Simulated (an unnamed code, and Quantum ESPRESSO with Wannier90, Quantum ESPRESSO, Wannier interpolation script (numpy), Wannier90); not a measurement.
## Ni: Hall conductivities by two programs

Aim: run one cell of Ni through two programs and see how far the Hall conductivities agree.

Calculated with the unnamed code, and Quantum ESPRESSO with Wannier90; PBE, plane waves, spinors with spin–orbit coupling; Wannier interpolation.

**What experiment says.** Anomalous Hall conductivity: -646 S/cm (counted along the magnetisation); bulk nickel, as quoted in X. Wang, D. Vanderbilt, J. R. Yates and I. Souza, arXiv:0708.0858 (2007), Table II.

This is a report of a sequence of runs, with most program output left out.

## Step 1: The starting structure

It takes space group Fm-3m (No. 225, cubic). The conventional cell has a = 3.524 Å, b = 3.524 Å, c = 3.524 Å, α = 90.00°, β = 90.00°, γ = 90.00°. Ni has 12 Ni at 2.49 Å nearest.

The cell is taken from the Crystallography Open Database. 

## Step 2: The state with spin–orbit coupling, the unnamed code

Anomalous and spin Hall currents need spin–orbit coupling here, so the states are spinors from the start. The run fixes the density and the energy scale for the windows of the Wannier step. With the coupling on, the direction of the moments lowers the symmetry and decides which components may be finite. A path through the zone is solved too, as a test for the model.

Starting order: parallel moments, majority spin along (0.00, 0.00, 1.00).

Contents of input.yaml:

```yaml
crystal:
  lattice:
    - [0.0, 1.761935, 1.761935]
    - [1.761935, 0.0, 1.761935]
    - [1.761935, 1.761935, 0.0]
  atoms:
    - { symbol: Ni, position: [0.0, 0.0, 0.0], spin: 0.8, spin_axis: [0.0, 0.0, 1.0] }
kpoints:
  mp_grid: { grid: [10, 10, 10] }
  band_path:
    path:
      - [0.0, 0.0, 0.0]
      - [0.5, 0.0, 0.5]
      - [0.625, 0.25, 0.625]
      - [0.375, 0.375, 0.75]
      - [0.0, 0.0, 0.0]
      - [0.5, 0.5, 0.5]
    npoints: 15
scf:
  occupations: { method: fermi_dirac, width: 0.05 }
  n_extra_bands: 10
  max_iter: 120
hamiltonian:
  xc: pbe
  pseudopotentials: { kind: nc_fr }
magnetization:
  noncollinear: true
  spin_orbit: true
basis:
  ecutwfc: 1070.0
output:
  write_bands: true
  eigenvalues: true
checkpoint:
  write: ck
```

On the command line:

```sh
> dft run input.yaml --threads 16 --pin off --max-ram 30720MiB --backend cpu --events-out ev --progress --plain --runs-dir out
```

Wall time 5.6 s (16 threads of Arm Neoverse N1, shared host); peak memory 0.7 GiB.

Numbers from this step:

* Fermi energy: 18.50 eV
* magnetization: 0.7236 μB

The run ends ferromagnetic, in the typed pattern.

The cutoff lies under the one recommended for these potentials, to save time; total energies need not be converged at it.

## Step 3: Wannier functions

Hall sums need up to millions of k-points, far too many to solve directly. Wannier functions carry the Hamiltonian from a coarse mesh to any point. States in the frozen window are kept exactly on the mesh, and the wide outer window gives the s and p orbitals states to project on.

Trial orbitals: Ni 4s, Ni 4p and Ni 3d (18 spinor functions). The windows are counted from the Fermi energy of the run before: outer to 48.0 eV above it, frozen to 3.0 eV.

input.yaml, the sections that differ from step 2:

```yaml
kpoints:
  mp_grid: { grid: [10, 10, 10] }
checkpoint:
  read: ck
  post_process_only: true
output:
  wannier:
    kmesh: [7, 7, 7]
    projections:
      - { species: Ni, l: s, shell: 4 }
      - { species: Ni, l: p, shell: 4 }
      - { species: Ni, l: d, shell: 3 }
    seedname: w
    disentanglement: { window: [9.21, 66.5], frozen_window: [9.21, 21.5] }
# crystal, scf, hamiltonian, magnetization, basis: as in step 2
```

Elapsed: 16 s, on 16 threads; peak memory 1.1 GiB; 2.5 min of CPU time.

The run warns that some states missed the solver's threshold; the test on the path below shows whether that reached the model.

The run wrote the overlaps, projections and energies for the next step.

## Step 4: Berry-phase sums

Now the model is summed over the zone. Several meshes show the convergence; the finer ones use the symmetry of the state to skip equivalent points.

A script picks the subspace from the projections, lowers the spread by a short descent, and takes spin and orbital operators from the orthonormalised projections. Pairs of states closer than 0.02 eV are damped in the spin and orbital sums (the key broadening serves the optics alone). Meshes are rounded to multiples of the Wannier mesh, and the results are averaged over the point group, which imposes its zeros and equalities. The tops of the windows are set anew from the energies on the Wannier mesh. Vectors are given as (σ_yz, σ_zx, σ_xy). The axis is that of the majority spin, which the programs print as a positive magnetization (up less down electrons); the magnetic moment of electrons points against their spin, so papers that count along it give the other sign.

Contents of berry.in:

```
seed = w
model = projections
fermi_energy = 18.50460
temperature = 300
threads = 16
electrons = 10
moments = 0.000 0.000 0.737
meshes = 49 49 49  105 105 105  154 154 154
reduce_mesh = true
outer_window = 9.21 59.97
frozen_window = 9.21 21.50
subspace_iterations = 15
spread_steps = 150
start = atomic
broadening = 0.1
plane = -0.0 -0.5 -0.5  0 1 0  0 0 1
plane_points = 61
node_window = 0.2
node_mesh = 14
tight_binding_limit = true
bands_file = bands.tsv
path = 0 0 0  0.5 0 0.5  0.625 0.25 0.625  0.375 0.375 0.75  0 0 0  0.5 0.5 0.5
check_window = 1.5
```

On the command line:

```sh
> python berry.py berry.in
```

The job ended after 87 s (16 threads; peak memory 0.49 GiB; 15 min of CPU time).

The model follows the run's bands within 1.5 eV of the Fermi energy to 12 meV r.m.s. and 102 meV at worst, inside the 50 and 400 meV that were set as limits.

On the meshes from coarse to fine the Hall conductivity along the spin axis at 300 K reads 2186, 2224 and 2192 S/cm. The last step changes it by about 1 %, so at the Fermi energy the sum has settled for this model.

On the meshes from coarse to fine the spin Hall component z:xy at 300 K reads 1264, 1286 and 1270 (hbar/e) S/cm. The last step changes it by about 1 %, so at the Fermi energy the sum has settled for this model.

T = 300 K, mesh [154, 154, 154]. The anomalous Hall conductivity, xy by shift of the Fermi energy, zero at the neutral filling:

| shift of the Fermi energy (eV) | anomalous Hall conductivity, xy (S/cm) |
| --- | --- |
| -1.50 | -1360 |
| -1.40 | -669 |
| -1.30 | -573 |
| -1.20 | -801 |
| -1.10 | -1229 |
| -1.00 | -1753 |
| -0.90 | -2392 |
| -0.80 | -2738 |
| -0.65 | -1592 |
| -0.55 | -607 |
| -0.45 | -317 |
| -0.35 | -84.3 |
| -0.25 | 223 |
| -0.15 | 846 |
| -0.05 | 2000 |
| 0.00 | 2192 |
| 0.05 | 1892 |
| 0.15 | 1376 |
| 0.25 | 1066 |
| 0.35 | 651 |
| 0.45 | 349 |
| 0.55 | 245 |
| 0.65 | 191 |
| 0.80 | 139 |
| 0.90 | 116 |
| 1.00 | 98.3 |
| 1.10 | 84.4 |
| 1.20 | 73.2 |
| 1.30 | 64.1 |
| 1.40 | 56.6 |
| 1.50 | 50.3 |

T = 300 K, mesh [154, 154, 154]. The spin Hall conductivity, z:xy by shift of the Fermi energy, zero at the neutral filling:

| shift of the Fermi energy (eV) | spin Hall conductivity, z:xy ((hbar/e) S/cm) |
| --- | --- |
| -1.50 | -640 |
| -1.40 | -604 |
| -1.35 | -506 |
| -1.25 | -285 |
| -1.20 | -230 |
| -1.10 | -140 |
| -1.00 | 221 |
| -0.95 | 579 |
| -0.85 | 1250 |
| -0.75 | 988 |
| -0.70 | 620 |
| -0.60 | 283 |
| -0.55 | 251 |
| -0.45 | 257 |
| -0.35 | 307 |
| -0.30 | 352 |
| -0.20 | 517 |
| -0.10 | 900 |
| -0.05 | 1159 |
| 0.00 | 1270 |
| 0.05 | 1173 |
| 0.10 | 1050 |
| 0.20 | 870 |
| 0.30 | 564 |
| 0.35 | 450 |
| 0.45 | 284 |
| 0.55 | 221 |
| 0.60 | 202 |
| 0.70 | 171 |
| 0.75 | 159 |
| 0.85 | 139 |
| 0.95 | 124 |
| 1.00 | 117 |
| 1.10 | 105 |
| 1.20 | 95.2 |
| 1.25 | 90.8 |
| 1.35 | 83 |
| 1.40 | 79.5 |
| 1.50 | 73.1 |

## Step 5: SCF on spinors, Quantum ESPRESSO

The second program starts from the same cell and the same pattern of moments (typed as fractions of the valence charge, somewhat larger).

Starting order: parallel moments, majority spin along (0.00, 0.00, 1.00).

Contents of scf.in:

```
&control
  calculation = 'scf', prefix = 'w', outdir = './tmp', pseudo_dir = './pseudo'
/
&system
  ibrav = 0, nat = 1, ntyp = 1
  ecutwfc = 83
  occupations = 'smearing', smearing = 'fd', degauss = 0.003675
  nbnd = 29
  noncolin = .true., lspinorb = .true.
  starting_magnetization(1) = 0.067, angle1(1) = 0.0000, angle2(1) = 0.0000
/
&electrons
  conv_thr = 1e-09, mixing_beta = 0.4, mixing_mode = 'plain', electron_maxstep = 100
/
CELL_PARAMETERS angstrom
 0.00000000 1.76193500 1.76193500
 1.76193500 0.00000000 1.76193500
 1.76193500 1.76193500 0.00000000
ATOMIC_SPECIES
 Ni 1.0 Ni.upf
ATOMIC_POSITIONS crystal
 Ni 0.00000000 0.00000000 0.00000000
K_POINTS automatic
 10 10 10 0 0 0
```

On the command line:

```sh
> OMP_NUM_THREADS=1 mpirun -n 16 pw.x -nk 8 -in scf.in > scf.out
```

Numbers from this step:

* Fermi energy: 18.50 eV
* magnetization: 0, 0, 0.72 μB
* absolute magnetization: 0.82 μB

The run ends ferromagnetic, in the typed pattern.

## Step 6: States on the Wannier mesh

This interface needs every point of a uniform mesh, without symmetry, and many empty states for the outer window.

Contents of nscf.in:

```
&control
  calculation = 'nscf', prefix = 'w', outdir = './tmp', pseudo_dir = './pseudo', verbosity = 'low'
/
&system
  ibrav = 0, nat = 1, ntyp = 1
  ecutwfc = 83
  occupations = 'smearing', smearing = 'fd', degauss = 0.003675
  nbnd = 46
  noncolin = .true., lspinorb = .true.
  starting_magnetization(1) = 0.067, angle1(1) = 0.0000, angle2(1) = 0.0000
  nosym = .true., noinv = .true.
/
&electrons
  conv_thr = 1e-09, mixing_beta = 0.4, mixing_mode = 'plain', electron_maxstep = 100, diago_full_acc = .true.
/
CELL_PARAMETERS angstrom
 0.00000000 1.76193500 1.76193500
 1.76193500 0.00000000 1.76193500
 1.76193500 1.76193500 0.00000000
ATOMIC_SPECIES
 Ni 1.0 Ni.upf
ATOMIC_POSITIONS crystal
 Ni 0.00000000 0.00000000 0.00000000
K_POINTS crystal
343
 0.0000000000 0.0000000000 0.0000000000 0.00291545
 0.0000000000 0.0000000000 0.1428571429 0.00291545
 0.0000000000 0.0000000000 0.2857142857 0.00291545
 ... (the rest of the uniform mesh)
```

On the command line:

```sh
> OMP_NUM_THREADS=1 mpirun -n 16 pw.x -nk 8 -in nscf.in > nscf.out
```

## Step 7: The interface to Wannier90

Overlaps between neighbouring points give spreads and the position operator; the spin matrices serve the spin current.

Contents of pw2wan.in:

```
&inputpp
  outdir = './tmp', prefix = 'w', seedname = 'w'
  write_mmn = .true., write_amn = .true., write_spn = .true., spn_formatted = .true., write_uHu = .true.
/
```

On the command line:

```sh
> OMP_NUM_THREADS=1 mpirun -n 16 pw2wannier90.x -in pw2wan.in > pw2wannier90.out
```

## Step 8: Wannier90

Wannier90 first disentangles the subspace, then fixes the gauge.

Contents of w.win:

```
num_wann = 18
num_bands = 38
exclude_bands = 1-8
dis_win_max = 59.91
dis_froz_max = 21.5
dis_num_iter = 200
dis_conv_tol = 1e-7
dis_mix_ratio = 0.8
num_iter = 200
conv_tol = 1e-6
conv_window = 4
num_print_cycles = 50
guiding_centres = true
spinors = true
spn_formatted = true
write_u_matrices = true
begin projections
f=0.000000,0.000000,0.000000:s;p;d
end projections
begin unit_cell_cart
ang
 0.00000000 1.76193500 1.76193500
 1.76193500 0.00000000 1.76193500
 1.76193500 1.76193500 0.00000000
end unit_cell_cart
begin atoms_frac
Ni 0.00000000 0.00000000 0.00000000
end atoms_frac
mp_grid = 7 7 7
begin kpoints
 0.0000000000 0.0000000000 0.0000000000
 0.0000000000 0.0000000000 0.1428571429
 0.0000000000 0.0000000000 0.2857142857
 ... (the rest of the uniform mesh)
end kpoints
```

On the command line:

```sh
> OMP_NUM_THREADS=1 mpirun -n 16 wannier90.x w > wannier90.out
```

This step gave:

* gauge-invariant spread: 10.50 Å²
* diagonal spread: 3.52e-5 Å²
* off-diagonal spread: 6.646 Å²
* total spread: 17.15 Å²

Interpolated by postw90 (geninterp) along a path through the zone, the model misses the run's bands near the Fermi energy by 13 meV r.m.s. (98 meV at most).

## Step 9: Interpolation on dense meshes

The same sums are made on Wannier90's model.

A script takes Wannier90's subspace and gauge as they are, with no iterations of its own, and reads the exact spin matrices. Pairs of states closer than 0.02 eV are damped in the spin and orbital sums (the key broadening serves the optics alone). Meshes are rounded to multiples of the Wannier mesh, and the results are averaged over the point group, which imposes its zeros and equalities. The key l_leaves_out drops the listed p shells from the orbital operator. Vectors are given as (σ_yz, σ_zx, σ_xy). The axis is that of the majority spin, which the programs print as a positive magnetization (up less down electrons); the magnetic moment of electrons points against their spin, so papers that count along it give the other sign.

Contents of berry.in:

```
seed = w
model = wannier90
reduce_mesh = true
fermi_energy = 18.50481
temperature = 300
threads = 16
electrons = 10
moments = -0.000 -0.000 0.764
meshes = 49 49 49  105 105 105  154 154 154
outer_window = 9.16 59.91
frozen_window = 9.16 21.5
l_leaves_out = 2  # p shells of the metals
broadening = 0.2
plane = -0.0 -0.5 -0.5  0 1 0  0 0 1
plane_points = 61
node_window = 0.2
node_mesh = 14
```

On the command line:

```sh
> python berry.py berry.in
```

Wall time 74 s (16 threads); peak memory 0.41 GiB.

The model follows the run's bands within 1.5 eV of the Fermi energy to 13 meV r.m.s. and 98 meV at worst, inside the 50 and 400 meV that were set as limits.

On the meshes from coarse to fine the Hall conductivity along the spin axis at 300 K reads 2175, 2258 and 2138 S/cm. The last step changes it by about 6 %.

On the meshes from coarse to fine the spin Hall component z:xy at 300 K reads 1261, 1288 and 1269 (hbar/e) S/cm. The last step changes it by about 1 %, so at the Fermi energy the sum has settled for this model.

## Step 10: Side by side

Potentials: norm-conserving in the unnamed code, norm-conserving in Quantum ESPRESSO (the same PseudoDojo files). Cutoffs 1070 and 1129.3 eV, self-consistent meshes 10×10×10 and 10×10×10, smearing 0.05 and 0.05 eV.

| quantity | unnamed code | Quantum ESPRESSO |
| --- | --- | --- |
| Hall conductivity along the spin axis (S/cm) | 2192 | 2138 |
| spin Hall conductivity ((hbar/e) S/cm) | 1270 | 1269 |
| miss along the path near the Fermi energy, r.m.s. (eV) | 0.01249 | 0.0128 |

The runs together. The anomalous Hall conductivity by shift of the Fermi energy, zero at the neutral filling:

| shift of the Fermi energy (eV) | unnamed code (S/cm) | Quantum ESPRESSO (S/cm) |
| --- | --- | --- |
| -1.50 | -1360 | -1394 |
| -1.40 | -669 | -697 |
| -1.35 | -506 | -503 |
| -1.25 | -673 | -661 |
| -1.20 | -801 | -787 |
| -1.10 | -1229 | -1206 |
| -1.00 | -1753 | -1735 |
| -0.95 | -2052 | -2042 |
| -0.85 | -2636 | -2632 |
| -0.75 | -2693 | -2627 |
| -0.70 | -2357 | -2322 |
| -0.60 | -919 | -918 |
| -0.55 | -607 | -604 |
| -0.45 | -317 | -315 |
| -0.35 | -84.3 | -78.9 |
| -0.30 | 54.2 | 61.1 |
| -0.20 | 465 | 476 |
| -0.10 | 1411 | 1418 |
| -0.05 | 2000 | 1973 |
| 0.00 | 2192 | 2138 |
| 0.05 | 1892 | 1875 |
| 0.10 | 1538 | 1537 |
| 0.20 | 1270 | 1262 |
| 0.30 | 850 | 841 |
| 0.35 | 651 | 645 |
| 0.45 | 349 | 346 |
| 0.55 | 245 | 244 |
| 0.60 | 215 | 214 |
| 0.70 | 171 | 170 |
| 0.75 | 154 | 153 |
| 0.85 | 127 | 126 |
| 0.95 | 107 | 106 |
| 1.00 | 98.3 | 98 |
| 1.10 | 84.4 | 84.1 |
| 1.20 | 73.2 | 73 |
| 1.25 | 68.4 | 68.3 |
| 1.35 | 60.2 | 60 |
| 1.40 | 56.6 | 56.5 |
| 1.50 | 50.3 | 50.2 |

## Step 11: Size in conductance quanta

The volume an atom is 10.94 Å³, and its cube root, d = 2.22 Å, serves as a length scale. One conductance quantum over that length gives (e²/h)/d = 3.874×10⁻⁵ S / 2.22×10⁻⁸ cm = 1745 S/cm. The computed 2138 S/cm is 1.23 of that. For a sample with a resistivity of 50 μΩ cm (σ = 2×10⁴ S/cm, a value assumed for the example) the Hall angle would be 2138/20000 = 11 %.

## Step 12: What came out

```json
{"Hall conductivity along the spin axis, the unnamed code": "2192 S/cm", "Hall conductivity along the spin axis, Quantum ESPRESSO": "2138 S/cm", "spin Hall conductivity, the unnamed code": "1270 (hbar/e) S/cm", "spin Hall conductivity, Quantum ESPRESSO": "1269 (hbar/e) S/cm"}
```

In words: The Hall conductivities, 2192 and 2138, differ by 2.5 % of the larger, which lies inside the last mesh step of the sums (120), so no difference between the programs is shown. The spin Hall conductivities, 1270 and 1269, differ by 0.079 % of the larger. A shift of the Fermi energy by ±0.1 eV moves the largest component of the unnamed-code model between 1411 and 2192 S/cm. Leaving out the off-diagonal position elements (the tight-binding limit) moves the Hall vector by 0.013 %. The Nernst value follows the slope of the Hall curve: the Mott formula on that slope gives 0.79 A/(m K) against 0.95 from the full integral. Over the scan the two curves (xy) lie furthest apart at a shift of -0.75 eV (-2693 against -2627), which is 2.4 % of the larger curve's peak. Both models are summed by one script on like meshes, so this tests the states and the Wannier functions, not the sum. The spin operators differ too: projected for the unnamed code, exact for Quantum ESPRESSO. postw90, at 0 K, on coarse meshes and at the typed Fermi energy, gives a Hall vector of (-32, -32, 1673) S/cm on 63×63×63 and a spin Hall component z:xy of 1242 on 63×63×63; sums at 0 K on such meshes scatter, so these are rough checks. The self-consistent runs give net moments of 0.72 and 0.72 μB a cell. In the results only the spin Hall component with the spin along the moments is given; where spin–orbit splittings are small, it also hangs on the damping of close pairs (0.02 eV here). Only the intrinsic part is computed; wherever there are carriers, scattering adds side-jump and skew parts of either sign. The typed magnetic state was kept.

Computed beside measured (counted along the magnetisation):

| run | computed (S/cm) | measured | ratio |
| --- | --- | --- | --- |
| unnamed code | -2192 | -646 | 3.39 |
| Quantum ESPRESSO | -2138 | -646 | 3.31 |

How well it matches: The last run gives 3.31 of the measured value, a clear miss. The cited paper computes -2203 S/cm itself, close to the value here, so the miss is not peculiar to this run. The direction of the moments in the measurement isn't matched here. Measured values hold side-jump and skew-scattering parts, disorder and temperature, and differ between samples; the intrinsic part is sensitive to where the functional puts states near the Fermi energy.

[Logs and program files are shortened in this print: banners, set-up blocks, solver, clock and traceback lines can be left out without a mark of their own.]

[Logs are printed without paths, hosts, clocks, repeated set-up lines and the standing remarks that a program may print on its own settings, such as how far it seeks lower states.]

[Hosts, paths, dates, database ids (printed as entryN), source tags and the programs' standing remarks are cut or masked in the printed files.]

[Where a cell is said to come from a database of computed structures, the database is the Materials Project.]

[Lattice constants of own cells that a recipe calls measured were typed without a cited source.]

[This study's Quantum ESPRESSO runs used version 7.5.]
